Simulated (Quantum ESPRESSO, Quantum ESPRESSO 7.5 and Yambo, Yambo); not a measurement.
# Excitons of InP (F-43m): kernels and approximations

Wanted: excitons and ε₂ of InP (F-43m), with cost.

Program: Quantum ESPRESSO 7.5 and Yambo 5.3.0. Level of theory: PBE and many-body steps on it, plane waves. Results are calculated unless marked as measured.

The database entry behind the starting cell differs from later determinations by our own check (0.1 to 0.3 % short, probably kX units), so it need not match the best structure at ambient conditions.

## 1. Starting point

It takes space group F-43m (No. 216, cubic). Conventional cell: a = 5.861 Å, b = 5.861 Å, c = 5.861 Å, α = 90.00°, β = 90.00°, γ = 90.00°. In has 4 P at 2.54 Å nearest. Nearest to P lie 4 In at 2.54 Å. Farther neighbours are not listed.

The cell and positions come from the Crystallography Open Database and are kept as given unless a step says otherwise.

## 2. Empty states on the mesh, 4×4×4 mesh, 222 bands

This step: Quantum ESPRESSO 7.5; DFT, PBE, plane waves, norm-conserving pseudopotentials.

The sums over transitions need many empty states on a uniform mesh; this step solves for them.

The input, pw.in:

```
&control
  calculation = 'nscf'
  prefix = 'x'
  outdir = 'o'
  pseudo_dir = 'pseudo'
/
&system
  ibrav = 0
  nat = 2
  ntyp = 2
  ecutwfc = 80.0
  nbnd = 222
  force_symmorphic = .true.
/
&electrons
  conv_thr = 1e-9
  electron_maxstep = 80
  diago_full_acc = .true.
  diago_thr_init = 5e-6
/
ATOMIC_SPECIES
  In 114.82 In.upf
  P 30.974 P.upf
CELL_PARAMETERS angstrom
  -0.0000000000 2.9305000000 2.9305000000
  2.9305000000 -0.0000000000 2.9305000000
  2.9305000000 2.9305000000 -0.0000000000
ATOMIC_POSITIONS crystal
  In 0.0000000000 0.0000000000 0.0000000000
  P 0.2500000000 0.2500000000 0.2500000000
K_POINTS automatic
  4 4 4 0 0 0
```

Command:

```bash
> OMP_NUM_THREADS=1 mpirun -n 8 pw.x -nk 4 -in pw.in > pw.out
```

The log of the run:

```text
Program PWSCF v.7.5 starts

     This program is part of the open-source Quantum ESPRESSO suite
     for quantum simulation of materials; please cite
         "P. Giannozzi et al., J. Phys.:Condens. Matter 21 395502 (2009);
         "P. Giannozzi et al., J. Phys.:Condens. Matter 29 465901 (2017);
         "P. Giannozzi et al., J. Chem. Phys. 152 154105 (2020);
     in publications or presentations arising from this work. More details at

     Atomic positions and unit cell read from directory:
     o/x.save/

     Message from routine setup:
[...]
64.6026  66.9414  66.9414  66.9954  67.2391  67.2391  68.3617  69.0360
     [... 16 further rows ...]
   141.7329 141.9411 142.9983 143.4929 143.4929 144.3525 144.3525 144.6040
   145.2008 145.2008 148.0498 148.0498 148.1311 148.4326

          k = 0.3536 0.0000 0.0000 (  4088 PWs)   bands (ev):

     [... further k-points ...]

     highest occupied, lowest unoccupied level (ev):     8.3155    9.0235

     XML data file, pseudopotentials, collected wavefunctions

=------------------------------------------------------------------------------=
   JOB DONE.
=------------------------------------------------------------------------------=
```

It took 13 s on 8 MPI ranks of Arm Neoverse V1, shared host; peak memory 0.67 GiB; 1.7 min of CPU time.

This step gave:

```yaml
gap: 0.7080 eV
k_of_the_valence_top: 0, 0, 0
k_of_the_conduction_bottom: 0, 0, 0
least_direct_gap: 0.7080 eV
k_points_computed: 8
lowest_point_of_the_top_converged_band_above_the_valence_top: 139.2771 eV
```

On this mesh the gap is 0.708 eV.

The density comes from a self-consistent run that is not shown.

## 3. Conversion and set-up

This step: Yambo 5.3.0; conversion and set-up on PBE, plane waves, norm-conserving pseudopotentials.

The states are converted to the many-body program's format and the q mesh is built.

Command:

```bash
> (cd o/x.save; p2y > p2y.log; mv SAVE ../..); yambo > setup.log
```

The log of the run:

```text
 Yambo, version 5.3.0

 [02] CORE Variables Setup
 =========================

  [02.01] Unit cells
  ==================

  Cell kind             :  FCC
  Atoms in the cell     :  In  P
  number of In atoms    :  1
  number of P  atoms    :  1

  List of atomic masses
  Mass of In    :  114.8200
  Mass of P     :  30.97400

  List of atomic coordinates    : [cc]
  In1       :  0.000000  0.000000  0.000000  order 1
  P1       :  2.768921  2.768921  2.768921  order 2

  Alat factors          :  5.537842  5.537842  5.537842 [a.u.]
  Direct lattice volume :  339.6658 [a.u.]
[...]
==========================================

 IBZ Q-points                                      :   8
 BZ  Q-points                                      :   64

 K/Q-points units:
 rlu = crystal or reduced units; cc = cartesian coordinates; iku = interal k-units

 Q [1]          [rlu]:  0.000000  0.000000  0.000000
 Q [2]          [rlu]:  0.54193E-16  0.26437E-16  0.25000
 Q [3]          [rlu]: -0.10839E-15 -0.52875E-16 -0.50000
[...]
Q [7]          [rlu]: -0.17475E-18 -0.50000     -0.50000
 Q [8]          [rlu]:  0.250000 -0.500000 -0.250000

  [03.01] X indexes
  =================

   [03.01.01] Sigma indexes
   ========================

 [06] Game Over & Game summary
```

## 4. Screening and self-energy, 4×4×4 mesh, 222 bands, screening to 210.9 eV

G0W0 replaces the xc potential by the self-energy, built once from these orbitals. Only a window of levels is corrected, while the sums run over the empty bands that the input names.

This step: G0W0 on PBE, plane waves, norm-conserving pseudopotentials.

The input, gw1.in:

```
HF_and_locXC
gw0
dyson
ppa
em1d
rim_cut
RandQpts= 1000000
RandGvec= 1 RL
EXXRLvcs= 80 Ry
VXCRLvcs= 320 Ry
Chimod= "HARTREE"
% BndsRnXp
 1 | 222 |
%
NGsBlkXp= 15.5 Ry
% LongDrXp
 1 | 1 | 1 |
%
% GbndRnge
 1 | 222 |
%
DysSolver= "n"
ExtendOut
PPAPntXp= 27.21138 eV
% QPkrange
 1 | 8 | 11 | 18 |
%
```

Command:

```bash
> OMP_NUM_THREADS=1 mpirun -n 8 yambo -F gw1.in -J gw1 -C gw1 > gw1.log
```

The log of the run:

```text
 Yambo, version 5.3.0

 [02] CORE Variables Setup
 =========================

  [... cell, symmetries and grids as in the set-up ...]

  [02.05] Energies & Occupations
  ==============================

  [X] === General ===
  [X] Electronic Temperature                        :  0.000000  0.000000 [eV K]
  [X] Bosonic    Temperature                        :  0.000000  0.000000 [eV K]
  [X] Finite Temperature mode                       : no
  [X] El. density                                   :  0.51656E+24 [cm-3]
[...]
Sx RL components                                 :   4279

   QP @ state[ 1 ] K range                          :   1   8
   QP @ state[ 1 ] b range                          :  11  18
   GF energies kind                                 : Perdew, Burke & Ernzerhof(X)+Perdew, Burke & Ernzerhof(C)
   GF WF`s kind                                     : Perdew, Burke & Ernzerhof(X)+Perdew, Burke & Ernzerhof(C)
   Xs energies kind                                 : Perdew, Burke & Ernzerhof(X)+Perdew, Burke & Ernzerhof(C)
   Xs WF`s kind                                     : Perdew, Burke & Ernzerhof(X)+Perdew, Burke & Ernzerhof(C)

 [11] Game Over & Game summary
```

This step gave:

```yaml
g0w0_gap_on_the_mesh: 1.407 eV
starting_gap_on_the_mesh: 0.7080 eV
k_of_the_valence_top: 0, 0, 0
k_of_the_conduction_bottom: 0, 0, 0
least_direct_g0w0_gap_on_the_computed_points: 1.407 eV
```

The gap on the mesh goes from 0.71 eV to 1.41 eV, a correction of +0.70 eV.

The gap opens by 0.699 eV; the next steps shift the empty bands rigidly by 0.699 eV.

## 5. Excitons

Light makes an electron and a hole together. The Bethe-Salpeter equation adds their screened attraction and their exchange, in a window of bands around the gap.

This step: Bethe-Salpeter equation on PBE with a scissors shift, plane waves, norm-conserving pseudopotentials.

The input, bse3.in:

```
optics
bss
bse
em1s
dipoles
rim_cut
RandQpts= 1000000
RandGvec= 1 RL
Chimod= "HARTREE"
BSKmod= "SEX"
BSEmod= "resonant"
BSSmod= "d"
BSENGexx= 30 Ry
BSENGBlk= 6 Ry
% BSEQptR
 1 | 1 |
%
% BSEBands
 11 | 20 |
%
% BEnRange
 0 | 6 | eV
%
% BDmRange
 0.1 | 0.1 | eV
%
BEnSteps= 121
% BLongDir
 1 | 0 | 0 |
%
% BndsRnXs
 1 | 110 |
%
NGsBlkXs= 6 Ry
% LongDrXs
 1 | 1 | 1 |
%
% KfnQP_E
 0.699 | 1.0 | 1.0 |
%
WRbsWF
```

Command:

```bash
> OMP_NUM_THREADS=1 mpirun -n 8 yambo -F bse3.in -J bse3 -C bse3 > bse3.log
```

The log of the run:

```text
 Yambo, version 5.3.0

 [02] CORE Variables Setup
 =========================

  [... cell, symmetries and grids as in the set-up ...]

  [02.05] Energies & Occupations
  ==============================

  [X] === General ===
  [X] Electronic Temperature                        :  0.000000  0.000000 [eV K]
  [X] Bosonic    Temperature                        :  0.000000  0.000000 [eV K]
  [X] Finite Temperature mode                       : no
  [X] El. density                                   :  0.51656E+24 [cm-3]
  [X] Fermi Level                                   :  8.315509 [eV]

  [X] === Gaps and Widths ===
  [X] Conduction Band Min                           :  0.707977 [eV]
  [X] Valence Band Max                              :  0.000000 [eV]
  [X] Filled Bands                                  :  13
  [X] Empty Bands                                   :   14  222
  [X] Direct Gap                                    :  0.707977 [eV]
  [X] Direct Gap localized at k                     :  1
  [X] Indirect Gap                                  :  0.707977 [eV]
  [X] Indirect Gap between kpts                     :  1  1
  [X] Last valence band width                       :  2.910393 [eV]
  [X] 1st conduction band width                     :  3.584950 [eV]

 [03] Transferred momenta grid and indexing
 ==========================================

 [BZ sampling] Q-grid is User defined and/or read from the database

 IBZ Q-points                                      :   8
 BZ  Q-points                                      :   64

 K/Q-points units:
 rlu = crystal or reduced units; cc = cartesian coordinates; iku = interal k-units

 Q [1]          [rlu]:  0.000000  0.000000  0.000000
 Q [2]          [rlu]:  0.54193E-16  0.26437E-16  0.25000
 Q [3]          [rlu]: -0.10839E-15 -0.52875E-16 -0.50000
 Q [4]          [rlu]:  0.87374E-19  0.25000      0.25000
 Q [5]          [rlu]:  0.23853E-16  0.25000      0.50000
 Q [6]          [rlu]:  0.44978E-16  0.25000     -0.25000
 Q [7]          [rlu]: -0.17475E-18 -0.50000     -0.50000
 Q [8]          [rlu]:  0.250000 -0.500000 -0.250000

  [03.01] X + BSE indexes
  =======================

   [03.01.01] Sigma indexes
   ========================

 [04] Coloumb potential Random Integration (RIM)
 ===============================================

  [04.01] RIM initialization
  ==========================

  * Diagonal components only detected *

  8 x (sBL volume)        :  0.091285 [a.u.]
  sBZ random points       :  1000000
  Points outside the sBZ  :   7999624
  RL volume               :  0.730277 [a.u.]
  Integrated volume       :  0.730312 [a.u.]

  [04.02] RIM integrals
  =====================

  Gamma point sphere radius             :  0.081674 [a.u.]
  Points outside the sphere             :   799635
  [Int_sBZ(q=0) 1/q^2]*(Vol_sBZ)^(-1/3) =:  7.763403
                                 should be <:  7.795600

  Summary of Coulomb integrals for non-metallic bands |Q|[au] RIM/Bare

  Q [1] 0.100000E-4 0.995870 * Q [2] 0.245646 1.064378
  Q [4] 0.283648 1.062979 * Q [6] 0.401138 1.025806
  Q [5] 0.470377 1.018843 * Q [3] 0.491292 1.016674
  Q [7] 0.567295 1.013309 * Q [8] 0.634256 1.010147

 [WARNING] [Xs] User bands 1-110 break level degeneracy

 [WARNING] [BS] User bands 11-20 break level degeneracy

 [05] External/Internal QP corrections
 =====================================

 [QP_apply] Action to be applied: USER defined scissor

  [05.01]  QP corrections report
  ==============================

  [K+QP] === General ===
  [K+QP] Electronic Temperature                     :  0.000000  0.000000 [eV K]
  [K+QP] Bosonic    Temperature                     :  0.000000  0.000000 [eV K]
  [K+QP] Finite Temperature mode                    : no
  [K+QP] El. density                                :  0.51656E+24 [cm-3]
  [K+QP] Fermi Level                                :  0.000000 [eV]

  [K+QP] === Gaps and Widths ===
  [K+QP] Conduction Band Min                        :  1.406977 [eV]
[...]
[K+QP] Empty Bands                                :   14  222
  [K+QP] Direct Gap                                 :  1.406977 [eV]
  [K+QP] Direct Gap localized at k                  :  1
  [K+QP] Indirect Gap                               :  1.406977 [eV]
  [K+QP] Indirect Gap between kpts                  :  1  1
  [K+QP] Last valence band width                    :  2.910393 [eV]
  [K+QP] 1st conduction band width                  :  3.584950 [eV]

  [coarse-grid] Minimum Bare Gap        [ev]:  0.707977
  [coarse-grid] Minimum Gap Correction  [ev]:  0.699000

  Eqp @ K [1]
  -115.0307  -73.5080  -73.5080  -73.5080  -14.2041  -14.2041  -14.2041  -14.0535
   -14.0535     -11.5184    -0.153546E-8 -0.152516E-8   0.00000      1.40698      4.78773      4.78773
    4.78773   9.29068  10.11211  10.11211  11.92691  11.92691  11.92691  14.62223
   22.37164  22.37164  22.37164  24.84366  24.84366  24.84366  25.26350  25.26350
  Eqp @ K [2]
  -115.0307  -73.5081  -73.5080  -73.5080  -14.2660  -14.1809  -14.1809  -14.0508
  -14.05083 -10.84208  -3.44261  -0.55687  -0.55687   2.49310   5.48763   5.48763
[...]
Eqp @ K [3]
[...]
Eqp @ K [4]
[...]
Eqp @ K [5]
[...]
[... 2 further k-points ...]
  Eqp @ K [8]
[...]
-14.03847  -9.06391  -5.60041  -2.95261  -2.91039   4.99193   5.08112   6.26963
    6.90921  10.88438  11.95898  12.75516  12.76963  15.19483  17.42994  18.08072
   18.18330  18.30738  19.23270  19.71548  22.66151  24.63659  24.69563  25.14609

 [06] Dipoles
 ============

  [06.01] Setup: observables and procedures
  =========================================

  [WARNING] [r,Vnl^pseudo] included in position and velocity dipoles.

  [WARNING] In case H contains other non local terms, these are neglected

 [07] Static Dielectric Matrix
 =============================

 [SLK-Inversion]  Pools        :  2
 [SLK-Inversion]  BLACS grid   :  2  2

 [WR./bse3//ndb.em1s]------------------------------------------------------------
  Brillouin Zone Q/K grids (IBZ/BZ)                :    8   64    8   64
  RL vectors                                       :   5029 [WF]
  Coulomb cutoff potential                         : none
  Electronic Temperature                           :  0.000000 [K]
  Bosonic    Temperature                           :  0.000000 [K]
  Static diel. fun.  energies                      : Perdew, Burke & Ernzerhof(X)+Perdew, Burke & Ernzerhof(C)
  wavefunctions                                    : Perdew, Burke & Ernzerhof(X)+Perdew, Burke & Ernzerhof(C)
  Global Gauge                                     : length
  X matrix size                                    :   89
  X band range                                     :    1  110
  X e/h energy range                               : -1.000000 -1.000000 [eV]
  X Time ordering                                  : T
  X Hxc Kernel                                     : HARTREE
  X Drude frequency                                :  0.000000  0.000000
  X poles                                          :  100.0000 [o/o]
  RL vectors in the sum                            :   5029
  [r,Vnl] included                                 : yes
  Field direction                                  :  0.577350E-5  0.577350E-5  0.577350E-5
  BZ energy Double Grid                            : no
  BZ energy DbGd points                            : 0
  BZ Q point size factor                           : -1.000000
  X Optical Averaged directions                    : none

 [08] Bethe Salpeter Equation driver
 ===================================

  [08.01] Bethe Salpeter Equation @q1
  ===================================

   [08.01.01] Transition pre-analysis @q1
   ======================================

   [08.01.02] Transition Groups build-up @q1
   =========================================

   [BSK] Transition groups (total):   32
   [BSK] Size (resonant):  1344
   [BSK]         (total):  1344
   [BSK] N. of matrices :  1

   [08.01.03] Loading Dipoles @q1
   ==============================

   [08.01.04] Independent Particles properties @q1
   ===============================================

   ==========================================================

   [BSE] Exchange components :   965
   [BSE] Correlation components :    89   387

    [08.01.05.01] Screened interaction header I/O
    =============================================

    [08.01.05.02] Main kernel loop
    ==============================

    [08.01.05.03] Wave-Function Phases
    ==================================

    [BSE] WF phases found       :  53.02083 [o/o]

   [08.01.06] BSE solver(s) @q1
   ============================

   [SLK-Digonalization]  Pools        :  2
   [SLK-Digonalization]  BLACS grid   :  2  2

   [08.01.07] Diago Solver @q1
   ===========================

 [11] Game Over & Game summary
```

This step gave:

| Property | Result |
| --- | --- |
| transitions in the window | 1344 |
| direct gap of the transition levels | 1.407 eV |
| lowest state | 1.360 eV |
| first strong exciton (over a fiftieth of the strongest listed) | 1.360 eV |
| binding of the lowest state below the direct gap | 0.04735 eV |
| Coulomb term of one mesh cell | 0.06748 eV |

The binding is 0.70 times the screened Coulomb term of one mesh cell (0.07 eV), so it is not shown settled.

The lowest state lies at 1.360 eV, 0.047 eV under the direct gap.

Lines within 3 meV are set at the lowest of them, and the highest group, which the list may cut short, is left out. Lines of the exciton spectrum (strongest = 100):

```
position (eV)  lines merged  strength, relative
        1.360             3                 100
        2.913             3                  82
        2.963             3                 0.0
        2.987             2                 0.0
        3.016             8                 0.0
```

The ε₂ has structure finer than the step of the table below, so its rows give means over 0.2 eV, whole bins alone (the curve runs from 0 to 6 eV). Peaks (eV: height): BSE 1.35: 118, 2.90: 97.0, 4.55: 58.3; no electron-hole interaction 1.40: 102, 3.05: 72.6, 5.00: 54.7.

Field along x; broadening 0.1 eV; transition window only. Limits: finite bands, cutoff and mesh; mesh may overstate the screening; no spin-orbit coupling; coarse k mesh; exciton not shown settled in the k mesh. The ε₂ by photon energy; means over each step:

```
photon energy (eV)   BSE  no electron-hole interaction
               0.2  1.08                         0.875
               0.4  1.51                          1.21
               0.6  2.32                          1.80
               0.8  4.09                          3.04
               1.0  9.52                          6.50
               1.2  40.4                          23.2
               1.4  87.9                          79.8
               1.6  20.9                          26.3
               1.8  7.10                          7.33
               2.0  4.27                          3.84
               2.2  3.84                          2.96
               2.4  5.10                          3.17
               2.6  11.1                          4.83
               2.8  50.1                          12.4
               3.0  61.4                          52.5
               3.2  16.6                          44.8
               3.4  5.88                          11.0
               3.6  3.48                          4.56
               3.8  2.98                          3.11
               4.0  3.58                          3.00
               4.2  6.66                          4.12
               4.4  25.3                          9.44
               4.6  50.6                          30.9
               4.8  25.0                          42.9
               5.0  15.3                          45.4
               5.2  6.02                          21.5
               5.4  3.08                          9.88
               5.6  2.26                          4.39
               5.8  3.72                          5.37
```

The program warns that the window of bands cuts a degenerate level, which breaks the symmetry of states and spectrum.

(Part 1 of 4 ends here.)

[Paths, hosts, dates, memory and timing lines, banners, echoed tables and standing remarks are left out of the program output.]

[Logs are printed without paths, hosts, clocks, repeated set-up lines and the standing remarks that a program may print on its own settings, such as how far it seeks lower states.]

[Runs of the session that timed out or met a known fault of the program may be left out.]

[Hosts, paths, dates, database ids (printed as entryN), source tags and the programs' standing remarks are cut or masked in the printed files.]
